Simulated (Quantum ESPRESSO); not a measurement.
# Monolayer GaS, strain -4 %: surface electronic structure, part 3 of 4

How far below the vacuum do the levels of monolayer GaS, strain -4 % lie, and where along the normal do they sit?

Quantum ESPRESSO 7.5; DFT, PBEsol, plane waves, ultrasoft GBRV pseudopotentials, scalar-relativistic.

So far: The structure; Projected DOS and spectra; Relaxing the atoms.

### Step 4. Self-consistent run

The self-consistent run comes first.

The input, scf.in:

```
&control
  calculation = 'scf'
  prefix = 'pes'
  outdir = './tmp'
  pseudo_dir = './pp'
  tprnfor = .true.
/
&system
  ibrav = 0
  nat = 4
  ntyp = 2
  ecutwfc = 40.0
  ecutrho = 200.0
  occupations = 'smearing'
  nbnd = 33
  smearing = 'fd'
  degauss = 0.00147
/
&electrons
  conv_thr = 2.4e-08
  mixing_beta = 0.3
  electron_maxstep = 120
  mixing_mode = 'local-TF'
/
ATOMIC_SPECIES
S 32.0600 s_pbesol_v1.4.uspp.F.UPF
Ga 69.7230 ga_pbesol_v1.4.uspp.F.UPF
CELL_PARAMETERS angstrom
 3.441599760 0.000000000 0.000000000
 -1.720799880 2.980511430 0.000000000
 0.000000000 0.000000000 19.649999650
ATOMIC_POSITIONS crystal
S 0.666666670 0.333333330 0.619472110
Ga 0.333333330 0.666666670 0.561398200
Ga 0.333333330 0.666666670 0.438601800
S 0.666666670 0.333333330 0.380527880
K_POINTS automatic
12 12 1 0 0 0
```

Run with:

```sh
$ OMP_NUM_THREADS=1 mpirun -n 4 pw.x -nk 4 -in scf.in > scf.out
```

The log of the run:

```text
[banner, memory and clock lines left out]
Program PWSCF v.7.5 starts

          URL

     Message from routine setup:
     using ibrav=0 with symmetry is DISCOURAGED, use correct ibrav instead

     G-vector sticks info

     bravais-lattice index     =            0
     lattice parameter (alat)  =       6.5037  a.u.
     unit-cell volume          =    1360.2236 (a.u.)^3
     number of atoms/cell      =            4
     number of atomic types    =            2
     number of electrons       =        50.00
     number of Kohn-Sham states=           33
     kinetic-energy cutoff     =      40.0000  Ry
     charge density cutoff     =     200.0000  Ry
     scf convergence threshold =      2.4E-08
     mixing beta               =       0.3000
     number of iterations used =            8  local-TF  mixing
     Exchange-correlation= SLA  PW   PSX  PSC
                           (   1   4  10   8   0   0   0)

     celldm(1)=   6.503681  celldm(2)=   0.000000  celldm(3)=   0.000000
     celldm(4)=   0.000000  celldm(5)=   0.000000  celldm(6)=   0.000000

     crystal axes: (cart. coord. in units of alat)
               a(1) = (   1.000000   0.000000   0.000000 )
               a(2) = (  -0.500000   0.866025   0.000000 )
               a(3) = (   0.000000   0.000000   5.709554 )

     reciprocal axes: (cart. coord. in units 2 pi/alat)
               b(1) = (  1.000000  0.577351 -0.000000 )
               b(2) = (  0.000000  1.154701  0.000000 )
               b(3) = (  0.000000 -0.000000  0.175145 )

     PseudoPot. # 1 for S  read from file:
     ./pp/s_pbesol_v1.4.uspp.F.UPF
     Pseudo is Ultrasoft + core correction, Zval =  6.0
     Generated by new atomic code, or converted to UPF format
     Using radial grid of  907 points,  6 beta functions with:
                l(1) =   0
                l(2) =   0
                l(3) =   1
                l(4) =   1
                l(5) =   2
                l(6) =   2
     Q(r) pseudized with  8 coefficients,  rinner =    1.300   1.300   1.300
                                                       1.300   1.300

     PseudoPot. # 2 for Ga read from file:
     ./pp/ga_pbesol_v1.4.uspp.F.UPF
     Pseudo is Ultrasoft + core correction, Zval = 19.0
     Generated by new atomic code, or converted to UPF format
     Using radial grid of  871 points,  6 beta functions with:
                l(1) =   0
                l(2) =   0
                l(3) =   1
                l(4) =   1
                l(5) =   2
                l(6) =   2
     Q(r) pseudized with  8 coefficients,  rinner =    1.250   1.250   1.250
                                                       1.250   1.250

     atomic species   valence    mass     pseudopotential
     S                 6.00    32.06000     S ( 1.00)
     Ga               19.00    69.72300     Ga( 1.00)

     12 Sym. Ops. (no inversion) found

   Cartesian axes

     site n.     atom                  positions (alat units)
         1        S      tau(   1) = (   0.5000000   0.2886750   3.5369095  )
         2        Ga     tau(   2) = (  -0.0000000   0.5773500   3.2053333  )
         3        Ga     tau(   3) = (  -0.0000000   0.5773500   2.5042207  )
         4        S      tau(   4) = (   0.5000000   0.2886750   2.1726445  )

     number of k points=    19  Fermi-Dirac smearing, width (Ry)=  0.0015
                       cart. coord. in units 2pi/alat
        k(    1) = (   0.0000000   0.0000000   0.0000000), wk =   0.0138889
        k(    2) = (   0.0000000   0.0962251   0.0000000), wk =   0.0833333
        k(    3) = (   0.0000000   0.1924502   0.0000000), wk =   0.0833333
        k(    4) = (   0.0000000   0.2886753   0.0000000), wk =   0.0833333
        k(    5) = (   0.0000000   0.3849004   0.0000000), wk =   0.0833333
        k(    6) = (   0.0000000   0.4811254   0.0000000), wk =   0.0833333
        k(    7) = (   0.0000000  -0.5773505   0.0000000), wk =   0.0416667
        k(    8) = (   0.0833333   0.1443376   0.0000000), wk =   0.0833333
        k(    9) = (   0.0833333   0.2405627   0.0000000), wk =   0.1666667
        k(   10) = (   0.0833333   0.3367878   0.0000000), wk =   0.1666667
        k(   11) = (   0.0833333   0.4330129   0.0000000), wk =   0.1666667
        k(   12) = (   0.0833333   0.5292380   0.0000000), wk =   0.1666667
        k(   13) = (   0.1666667   0.2886753   0.0000000), wk =   0.0833333
        k(   14) = (   0.1666667   0.3849004   0.0000000), wk =   0.1666667
        k(   15) = (   0.1666667   0.4811254   0.0000000), wk =   0.1666667
        k(   16) = (   0.1666667   0.5773505   0.0000000), wk =   0.0833333
        k(   17) = (   0.2500000   0.4330129   0.0000000), wk =   0.0833333
        k(   18) = (   0.2500000   0.5292380   0.0000000), wk =   0.1666667
        k(   19) = (   0.3333333   0.5773505   0.0000000), wk =   0.0277778

     Dense  grid:    65069 G-vectors     FFT dimensions: (  30,  30, 180)

     Smooth grid:    46451 G-vectors     FFT dimensions: (  27,  27, 150)

     Initial potential from superposition of free atoms

     starting charge      47.9999, renormalised to      50.0000

     negative rho (up, down):  2.116E-03 0.000E+00
     Starting wfcs are   32 randomized atomic wfcs +    1 random wfcs

     per-process dynamical memory:    58.8 Mb

     Self-consistent Calculation

     iteration #  1     ecut=    40.00 Ry     beta= 0.30
     Davidson diagonalization with overlap
     ethr =  1.00E-02,  avg # of iterations =  8.0

     negative rho (up, down):  3.045E-03 0.000E+00

     total energy              =    -878.50794887 Ry
     estimated scf accuracy    <       9.43432020 Ry

     iteration #  2     ecut=    40.00 Ry     beta= 0.30
     Davidson diagonalization with overlap
     ethr =  1.00E-02,  avg # of iterations =  1.5

     negative rho (up, down):  5.464E-03 0.000E+00

     total energy              =    -877.89181805 Ry
     estimated scf accuracy    <       2.65341215 Ry

     iteration #  3     ecut=    40.00 Ry     beta= 0.30
     Davidson diagonalization with overlap
     ethr =  5.31E-03,  avg # of iterations =  2.0

     negative rho (up, down):  1.069E-02 0.000E+00

     total energy              =    -878.10976432 Ry
     estimated scf accuracy    <       0.26269517 Ry

     iteration #  4     ecut=    40.00 Ry     beta= 0.30
     Davidson diagonalization with overlap
     ethr =  5.25E-04,  avg # of iterations =  4.6

     negative rho (up, down):  1.451E-02 0.000E+00

     total energy              =    -878.14982483 Ry
     estimated scf accuracy    <       0.13485278 Ry

     iteration #  5     ecut=    40.00 Ry     beta= 0.30
[...]
total energy              =    -878.18900054 Ry
     estimated scf accuracy    <       0.00333278 Ry

     iteration #  8     ecut=    40.00 Ry     beta= 0.30
     Davidson diagonalization with overlap
     ethr =  6.67E-06,  avg # of iterations =  4.7

     negative rho (up, down):  9.978E-03 0.000E+00

     total energy              =    -878.18736870 Ry
     estimated scf accuracy    <       0.00206718 Ry

     iteration #  9     ecut=    40.00 Ry     beta= 0.30
     Davidson diagonalization with overlap
     ethr =  4.13E-06,  avg # of iterations =  8.0

     negative rho (up, down):  6.869E-03 0.000E+00

     total energy              =    -878.18763438 Ry
     estimated scf accuracy    <       0.00086604 Ry

     iteration # 10     ecut=    40.00 Ry     beta= 0.30
     Davidson diagonalization with overlap
     ethr =  1.73E-06,  avg # of iterations =  6.8

     negative rho (up, down):  1.774E-03 0.000E+00

     total energy              =    -878.18761100 Ry
     estimated scf accuracy    <       0.00096988 Ry

     iteration # 11     ecut=    40.00 Ry     beta= 0.30
     Davidson diagonalization with overlap
     ethr =  1.73E-06,  avg # of iterations =  6.9

     negative rho (up, down):  7.238E-04 0.000E+00

     total energy              =    -878.18789714 Ry
     estimated scf accuracy    <       0.00008278 Ry

     iteration # 12     ecut=    40.00 Ry     beta= 0.30
     Davidson diagonalization with overlap
     ethr =  1.66E-07,  avg # of iterations =  6.6

     negative rho (up, down):  3.989E-04 0.000E+00

     total energy              =    -878.18788815 Ry
     estimated scf accuracy    <       0.00002044 Ry

     iteration # 13     ecut=    40.00 Ry     beta= 0.30
     Davidson diagonalization with overlap
     ethr =  4.09E-08,  avg # of iterations =  5.7

     negative rho (up, down):  3.605E-04 0.000E+00

     total energy              =    -878.18789471 Ry
     estimated scf accuracy    <       0.00000243 Ry

     iteration # 14     ecut=    40.00 Ry     beta= 0.30
     Davidson diagonalization with overlap
     ethr =  4.87E-09,  avg # of iterations =  3.3

     negative rho (up, down):  3.261E-04 0.000E+00

     total energy              =    -878.18789521 Ry
     estimated scf accuracy    <       0.00000013 Ry

     iteration # 15     ecut=    40.00 Ry     beta= 0.30
     Davidson diagonalization with overlap
     ethr =  2.57E-10,  avg # of iterations =  3.1

     negative rho (up, down):  3.182E-04 0.000E+00

     total energy              =    -878.18789520 Ry
     estimated scf accuracy    <       0.00000016 Ry

     iteration # 16     ecut=    40.00 Ry     beta= 0.30
     Davidson diagonalization with overlap
     ethr =  2.57E-10,  avg # of iterations =  1.6

     negative rho (up, down):  3.145E-04 0.000E+00

     total energy              =    -878.18789520 Ry
     estimated scf accuracy    <       0.00000003 Ry

     iteration # 17     ecut=    40.00 Ry     beta= 0.30
     Davidson diagonalization with overlap
     ethr =  5.49E-11,  avg # of iterations =  2.3

     negative rho (up, down):  3.102E-04 0.000E+00

     End of self-consistent calculation

          k = 0.0000 0.0000 0.0000 (  5883 PWs)   bands (ev):

   -94.3084 -94.3084 -94.3076 -94.3076 -94.2706 -94.2527 -15.1975 -15.0192
   -15.0192 -14.9887 -14.9506 -14.9506 -14.9187 -14.9187 -14.7546 -14.7546
   -14.7271 -14.2941  -7.4615  -4.6770  -1.4229  -1.4229  -1.3773  -1.3324
    -1.3324   2.3236   3.4025   4.8370   4.8880   4.9180   4.9180   5.9175
     6.1125

          k = 0.0000 0.0962 0.0000 (  5859 PWs)   bands (ev):

   -94.3085 -94.3084 -94.3074 -94.3073 -94.2707 -94.2526 -15.2114 -15.0760
   -15.0619 -15.0164 -14.9446 -14.9222 -14.9158 -14.8738 -14.7552 -14.7468
   -14.5857 -14.2073  -7.3857  -4.6390  -2.0136  -1.8922  -1.5565  -1.4518
    -1.2989   2.7036   3.8000   4.5211   4.9856   4.9877   5.0609   5.7978
     6.0260

          k = 0.0000 0.1925 0.0000 (  5827 PWs)   bands (ev):

   -94.3085 -94.3084 -94.3072 -94.3070 -94.2706 -94.2527 -15.2562 -15.1626
   -15.0939 -15.0105 -14.9311 -14.9285 -14.9062 -14.8325 -14.7569 -14.7161
   -14.2603 -13.9480  -7.1852  -4.6064  -3.1613  -2.9569  -1.8869  -1.7501
    -1.2280   3.1770   3.2775   4.8940   4.9390   5.3312   5.3434   5.5983
     6.3099

          k = 0.0000 0.2887 0.0000 (  5839 PWs)   bands (ev):

   -94.3085 -94.3085 -94.3071 -94.3070 -94.2707 -94.2528 -15.3112 -15.2281
   -15.0970 -15.0062 -14.9429 -14.9068 -14.8891 -14.8282 -14.7587 -14.6769
   -13.8103 -13.5450  -6.9882  -5.0658  -4.2699  -3.5320  -2.2783  -2.1074
    -1.2389   2.3823   3.0709   4.5638   4.8680   5.4504   5.7812   5.8998
     6.8477

          k = 0.0000 0.3849 0.0000 (  5806 PWs)   bands (ev):

[...]
7.3688

          k = 0.0000 0.4811 0.0000 (  5786 PWs)   bands (ev):

[...]
7.9897

          k = 0.0000-0.5774 0.0000 (  5782 PWs)   bands (ev):

[...]
8.0107

          k = 0.0833 0.1443 0.0000 (  5835 PWs)   bands (ev):

[...]
6.2329

          k = 0.0833 0.2406 0.0000 (  5835 PWs)   bands (ev):

[...]
6.6768

          k = 0.0833 0.3368 0.0000 (  5816 PWs)   bands (ev):

[...]
7.2880

          k = 0.0833 0.4330 0.0000 (  5794 PWs)   bands (ev):

[...]
7.7741

          k = 0.0833 0.5292 0.0000 (  5781 PWs)   bands (ev):

[...]
7.8336

          k = 0.1667 0.2887 0.0000 (  5833 PWs)   bands (ev):

[...]
6.7017

          k = 0.1667 0.3849 0.0000 (  5799 PWs)   bands (ev):

[...]
7.1905

          k = 0.1667 0.4811 0.0000 (  5797 PWs)   bands (ev):

[...]
7.5345

          k = 0.1667 0.5774 0.0000 (  5806 PWs)   bands (ev):

[...]
8.3964

          k = 0.2500 0.4330 0.0000 (  5801 PWs)   bands (ev):

[...]
7.5868

          k = 0.2500 0.5292 0.0000 (  5793 PWs)   bands (ev):

   -94.3085 -94.3084 -94.3070 -94.3068 -94.2705 -94.2528 -15.3827 -15.3081
   -15.0815 -15.0347 -14.9337 -14.8790 -14.8776 -14.8153 -14.7783 -14.6173
   -12.3599 -12.2290  -7.6614  -6.8792  -5.0701  -4.6330  -3.5861  -2.7446
    -2.2865   1.6575   2.9498   3.8391   4.7343   6.2822   7.0805   7.6950
     8.1724

          k = 0.3333 0.5774 0.0000 (  5766 PWs)   bands (ev):

   -94.3085 -94.3084 -94.3068 -94.3067 -94.2704 -94.2529 -15.3828 -15.3099
   -15.0802 -15.0395 -14.9255 -14.8870 -14.8776 -14.8092 -14.7840 -14.6157
   -12.2518 -12.1333  -7.6531  -6.8671  -5.3830  -4.9636  -3.3280  -2.6765
    -2.4649   1.4376   3.0645   3.8558   4.4743   6.8359   7.9851   8.0625
     8.2221

     the Fermi energy is     0.5414 ev

!    total energy              =    -878.18789519 Ry
     estimated scf accuracy    <          3.6E-09 Ry
     smearing contrib. (-TS)   =       0.00000000 Ry
     internal energy E=F+TS    =    -878.18789519 Ry

     The total energy is F=E-TS. E is the sum of the following terms:
     one-electron contribution =   -3455.39522538 Ry
     hartree contribution      =    1730.65681190 Ry
     xc contribution           =    -112.84804682 Ry
     ewald contribution        =     959.39856511 Ry

     convergence has been achieved in  17 iterations

     negative rho (up, down):  3.102E-04 0.000E+00

     Forces acting on atoms (cartesian axes, Ry/au):

     atom    1 type  1   force =     0.00000000    0.00000000    0.00349303
     atom    2 type  2   force =     0.00000000   -0.00000000    0.00152097
     atom    3 type  2   force =    -0.00000000   -0.00000000   -0.00152097
     atom    4 type  1   force =     0.00000000   -0.00000000   -0.00349303

     Total force =     0.005388     Total SCF correction =     0.000825
     SCF correction compared to forces is large: reduce conv_thr to get better values

     XML data file, charge density, pseudopotentials, collected wavefunctions

                                        0.00s GPU  (     472 calls)
```

Elapsed: 2.2 min, on 4 MPI ranks of Intel Xeon at 2.50GHz (Skylake/Cascade Lake), shared host.

Numbers from this step:

| Property | Result |
| --- | --- |
| free energy | -11948.3550 eV |
| Fermi energy | 0.5414 eV |
| gap on the k-mesh | 2.641 eV |

### Step 5. Planar potential and vacuum level

pp.x writes the bare plus Hartree potential and average.x takes its planar mean, whose flat part in the vacuum is the vacuum level.

The input, pp.in:

```
&inputpp
  prefix = 'pes'
  outdir = './tmp'
  filplot = 'v.dat'
  plot_num = 11
/
```

The input, average.in:

```
1
v.dat
1.0
400
3
3.779
```

Run with:

```sh
$ OMP_NUM_THREADS=1 pp.x -in pp.in > pp.out
$ OMP_NUM_THREADS=1 average.x < average.in > average.out
```

The log of the run:

```text
[banner, memory and clock lines left out]
Program POST-PROC v.7.5 starts

          URL

     ./tmp/pes.save/

     IMPORTANT: XC functional enforced from input :
     Exchange-correlation= PBESOL
                           (   1   4  10   8   0   0   0)
     Any further DFT definition will be discarded
     Please, verify this is what you really want

     G-vector sticks info

     negative rho (up, down):  3.102E-04 0.000E+00

     Calling punch_plot, plot_num =  11
     Writing data to file  v.dat
     Message from routine chdens:
     namelist plot not found or invalid, exiting
```

Wall time 6.2 s (1 MPI rank).

Numbers from this step:

```yaml
ionisation_potential_upper_face: 6.463 eV
upper_vacuum_level_less_the_lowest_empty_level_kohn_sham_affinity: 3.821 eV
ionisation_potential_lower_face: 6.463 eV
```

From the valence-band maximum. The planar mean, electrostatic potential by z:

z (Å), planar mean, electrostatic potential (eV) and a bar from the least value:
```
      0.0        6.5 ##############################
      0.5        6.5 ##############################
      1.0        6.5 ##############################
      1.5        6.5 ##############################
      2.0        6.5 ##############################
      2.5        6.5 ##############################
      3.0        6.5 ##############################
      3.5        6.5 ##############################
      4.0        6.5 ##############################
      4.5        6.5 ##############################
      5.0        6.4 ##############################
      5.5        6.4 ##############################
      6.0        6.0 #############################
      6.5        4.4 ##########################
      7.0       -3.0 ##############
      7.5      -11.2 
      8.0       -8.4 #####
      8.5       -9.1 ####
      9.0       -5.7 #########
      9.5        1.6 ######################
     10.0        2.5 #######################
     10.5       -3.3 ##############
     11.0       -8.9 ####
     11.5       -8.2 #####
     12.0      -11.0 
     12.5       -6.5 ########
     13.0        3.1 ########################
     13.5        5.8 #############################
     14.0        6.3 ##############################
     14.5        6.4 ##############################
     15.0        6.5 ##############################
     15.5        6.5 ##############################
     16.0        6.5 ##############################
     16.5        6.5 ##############################
     17.0        6.5 ##############################
     17.5        6.5 ##############################
     18.0        6.5 ##############################
     18.5        6.5 ##############################
     19.0        6.5 ##############################
     19.5        6.5 ##############################
```

(Part 3 of 4 ends here.)

[Logs are printed without paths, hosts, clocks, repeated set-up lines and the standing remarks that a program may print on its own settings, such as how far it seeks lower states.]

[Hosts, paths, dates, database ids (printed as entryN), source tags and the programs' standing remarks are cut or masked in the printed files.]

[Maps of the electrostatic potential energy from the unnamed code leave out the sawtooth potential of an applied field or a dipole correction, so their vacuum need not be flat; work functions include it.]
